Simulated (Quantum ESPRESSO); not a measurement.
## MnAu: orders under uniaxial strain

How does uniaxial strain change the magnetic state of MnAu?

Main program and level: Quantum ESPRESSO 7.5; PBE; plane waves with GBRV 1.5 PBE potentials, no spin-orbit coupling.

Report form: the programs' logs are mostly left out.

## (1) The structure

It takes space group Pm-3m (No. 221, cubic). Conventional cell: a = 3.208 Å, b = 3.208 Å, c = 3.208 Å, α = 90.00°, β = 90.00°, γ = 90.00°. Nearest to Mn lie 8 Au at 2.78 Å. Nearest to Au lie 8 Mn at 2.78 Å. Farther neighbours are not listed.

The cell comes from Materials Project 2023-11-01, a database of computed structures, and need not be the stable phase.

## (2) Factor along z 0.94, ferro +

Lengths along Cartesian z scale by the factor. Atoms keep their fractional places. Seeded atoms are those given a starting moment.

The input, pw.in:

```
&CONTROL
  calculation = 'scf'
  prefix = 'pwscf'
  outdir = './tmp'
  pseudo_dir = './pseudo'
  disk_io = 'nowf'
  tprnfor = .true.
  tstress = .true.
/
&SYSTEM
  ibrav = 0
  celldm(1) = 8
  nat = 2
  ntyp = 2
  ecutwfc = 40
  ecutrho = 280
  nbnd = 38
  occupations = 'smearing'
  smearing = 'fd'
  degauss = 0.00999582
  nspin = 2
  starting_magnetization(1) = 0.2333
  starting_magnetization(2) = 0
/
&ELECTRONS
  conv_thr = 4d-09
  electron_maxstep = 150
  mixing_beta = 0.3
/
ATOMIC_SPECIES
Mn     54.9380 mn_pbe_v1.5.uspp.F.UPF
Au    196.9666 au_pbe_v1.uspp.F.UPF
CELL_PARAMETERS alat
   0.7577230282948    0.0000000000000    0.0000000000000
   0.0000000000000    0.7577230282948    0.0000000000000
   0.0000000000000    0.0000000000000    0.7122596465971
ATOMIC_POSITIONS crystal
Mn      0.5000000000    0.5000000000    0.5000000000
Au      0.0000000000    0.0000000000    0.0000000000
K_POINTS automatic
8 8 8 0 0 0
```

On the command line:

```
> OMP_NUM_THREADS=1 mpirun -n 2 pw.x -nk 2 -in pw.in > pw.out
```

Run time: 33 s. Hardware: 2 MPI ranks of Arm Neoverse V2, shared host; peak memory 0.25 GiB.

Spin moment in the atom's sphere by atom:

| atom | spin moment in the atom's sphere (μB) |
| --- | --- |
| Mn1 | 3.78 |
| Au2 | 0.10 |

Numbers from this step:

```yaml
smearing_term_ts: 0.08087 eV
pressure: 8.860 GPa
magnetization: 3.972 μB
absolute_magnetization: 4.113 μB
final_state: ferromagnetic
```

## (3) Factor along z 0.94, antiferro q=(1/2,1/2,1/2) +-

The wavevector q is in fractions of the reciprocal vectors of the crystal's primitive cell, as the cells of these inputs are built from it; moments change sign between cells as cos(2π q·R).

The input, pw.in:

```
&CONTROL
  calculation = 'scf'
  prefix = 'pwscf'
  outdir = './tmp'
  pseudo_dir = './pseudo'
  disk_io = 'nowf'
  tprnfor = .true.
  tstress = .true.
/
&SYSTEM
  ibrav = 0
  celldm(1) = 8
  nat = 4
  ntyp = 3
  ecutwfc = 40
  ecutrho = 280
  nbnd = 51
  occupations = 'smearing'
  smearing = 'fd'
  degauss = 0.00999582
  nspin = 2
  starting_magnetization(1) = 0.2333
  starting_magnetization(2) = -0.2333
  starting_magnetization(3) = 0
/
&ELECTRONS
  conv_thr = 8d-09
  electron_maxstep = 150
  mixing_beta = 0.3
/
ATOMIC_SPECIES
Mn1    54.9380 mn_pbe_v1.5.uspp.F.UPF
Mn2    54.9380 mn_pbe_v1.5.uspp.F.UPF
Au    196.9666 au_pbe_v1.uspp.F.UPF
CELL_PARAMETERS alat
   1.5154460565895    0.0000000000000    0.0000000000000
   0.7577230282948    0.7577230282948    0.0000000000000
   0.7577230282948    0.0000000000000    0.7122596465971
ATOMIC_POSITIONS crystal
Mn1     0.7500000000    0.5000000000    0.5000000000
Mn2     0.2500000000    0.5000000000    0.5000000000
Au      0.0000000000    0.0000000000    0.0000000000
Au      0.5000000000    0.0000000000    0.0000000000
K_POINTS automatic
4 8 8 0 0 0
```

Run time: 1.8 min. Hardware: 2 MPI ranks; peak memory 0.44 GiB; 3.6 min of CPU time.

Spin moment in the atom's sphere by atom:

| atom | spin moment in the atom's sphere (μB) |
| --- | --- |
| Mn1 | 3.78 |
| Mn2 | -3.78 |
| Au3 | 0.00 |
| Au4 | 0.00 |

This step gave:

```
smearing term TS       : 0.1590 eV
pressure               : 7.014 GPa
magnetization          : 0 μB
absolute magnetization : 8.048 μB
final state            : antiferromagnetic
```

## (4) Factor along z 0.94, no spin polarisation

The input, pw.in:

```
&CONTROL
  calculation = 'scf'
  prefix = 'pwscf'
  outdir = './tmp'
  pseudo_dir = './pseudo'
  disk_io = 'nowf'
  tprnfor = .true.
  tstress = .true.
/
&SYSTEM
  ibrav = 0
  celldm(1) = 8
  nat = 2
  ntyp = 2
  ecutwfc = 40
  ecutrho = 280
  nbnd = 36
  occupations = 'smearing'
  smearing = 'fd'
  degauss = 0.00999582
/
&ELECTRONS
  conv_thr = 4d-09
  electron_maxstep = 150
  mixing_beta = 0.3
/
ATOMIC_SPECIES
Mn     54.9380 mn_pbe_v1.5.uspp.F.UPF
Au    196.9666 au_pbe_v1.uspp.F.UPF
CELL_PARAMETERS alat
   0.7577230282948    0.0000000000000    0.0000000000000
   0.0000000000000    0.7577230282948    0.0000000000000
   0.0000000000000    0.0000000000000    0.7122596465971
ATOMIC_POSITIONS crystal
Mn      0.5000000000    0.5000000000    0.5000000000
Au      0.0000000000    0.0000000000    0.0000000000
K_POINTS automatic
8 8 8 0 0 0
```

It took 15 s on 2 MPI ranks; peak memory 0.23 GiB; 31 s of CPU time.

Numbers from this step:

```yaml
smearing_term_ts: 0.2746 eV
pressure: -10.14 GPa
final_state: non-magnetic (no spin polarisation)
```

## (5) Factor along z 1.06, ferro +

pw.in, as its differences from that of step 4:

```diff
@@ -16,3 +16,3 @@
   ecutrho = 280
-  nbnd = 36
+  nbnd = 38
   occupations = 'smearing'
@@ -20,2 +20,5 @@
   degauss = 0.00999582
+  nspin = 2
+  starting_magnetization(1) = 0.2333
+  starting_magnetization(2) = 0
 /
@@ -32,3 +35,3 @@
    0.0000000000000    0.7577230282948    0.0000000000000
-   0.0000000000000    0.0000000000000    0.7122596465971
+   0.0000000000000    0.0000000000000    0.8031864099925
 ATOMIC_POSITIONS crystal
```

Run time: 35 s. Hardware: 2 MPI ranks; peak memory 0.27 GiB; 70 s of CPU time.

Read from the output:

```
smearing term TS       : 0.07488 eV
pressure               : -5.298 GPa
magnetization          : 4.188 μB
absolute magnetization : 4.344 μB
final state            : ferromagnetic
largest moment         : 4.025 μB
```

## (6) Trends

The runs not shown differ from these in the moved quantity alone.

States, by row:

| c axis | ferro + | antiferro q=(1/2,1/2,1/2) +- | no spin polarisation |
| --- | --- | --- | --- |
| 0.94 | ferromagnetic | antiferromagnetic | non-magnetic |
| 0.97 | ferromagnetic | antiferromagnetic | non-magnetic |
| 1 | ferromagnetic | antiferromagnetic | non-magnetic |
| 1.03 | ferromagnetic | antiferromagnetic | non-magnetic |
| 1.06 | ferromagnetic | antiferromagnetic | non-magnetic |

Table of largest site moment by c axis:

| c axis (factor) | ferro + (μB) | antiferro q=(1/2,1/2,1/2) +- (μB) |
| --- | --- | --- |
| 0.9400 | 3.78 | 3.78 |
| 0.9700 | 3.84 | 3.86 |
| 1.0000 | 3.91 | 3.93 |
| 1.0300 | 3.97 | 3.99 |
| 1.0600 | 4.03 | 4.04 |

Table of energy less that of the parallel start by c axis; values in meV a seeded atom:

| c axis (factor) | antiferro q=(1/2,1/2,1/2) +- | no spin polarisation |
| --- | --- | --- |
| 0.9400 | -118 | 1275 |
| 0.9700 | -103 | 1399 |
| 1.0000 | -92.8 | 1511 |
| 1.0300 | -86.4 | 1613 |
| 1.0600 | -82.7 | 1704 |

The energy over the lowest by c axis; values in meV an atom:

| c axis (factor) | ferro + | antiferro q=(1/2,1/2,1/2) +- | no spin polarisation |
| --- | --- | --- | --- |
| 0.9400 | 76.3 | 17.1 | 714 |
| 0.9700 | 54.1 | 2.77 | 754 |
| 1.0000 | 46.4 | 0 | 802 |
| 1.0300 | 49.9 | 6.73 | 856 |
| 1.0600 | 63.2 | 21.9 | 915 |

## (7) Results

```
moment, parallel start       : 3.78 to 4.03 μB
states met from these starts : antiferromagnetic and ferromagnetic
```

The moment of the parallel start goes from 3.78 μB at 0.94 to 4.03 μB at 1.06. The net moment of the cell goes from 3.97 to 4.19 μB. The radius of the spheres follows the nearest distance, so part of the change of the site moments is the spheres'. The largest moment of the start antiferro q=(1/2,1/2,1/2) +- lies between 3.78 and 4.04 μB. The start antiferro q=(1/2,1/2,1/2) +- lies under the parallel one at every finished point, by 82.7 to 118 meV a seeded atom. Energies are free energies at an electronic temperature of 1580 K, which lowers moments and differences where the moments are itinerant.

[Logs and program files are shortened in this print: banners, set-up blocks, solver, clock and traceback lines can be left out without a mark of their own.]

[Logs are printed without paths, hosts, clocks, repeated set-up lines and the standing remarks that a program may print on its own settings, such as how far it seeks lower states.]

[Hosts, paths, dates, database ids (printed as entryN), source tags and the programs' standing remarks are cut or masked in the printed files.]

[Where a cell is said to come from a database of computed structures, the database is the Materials Project.]
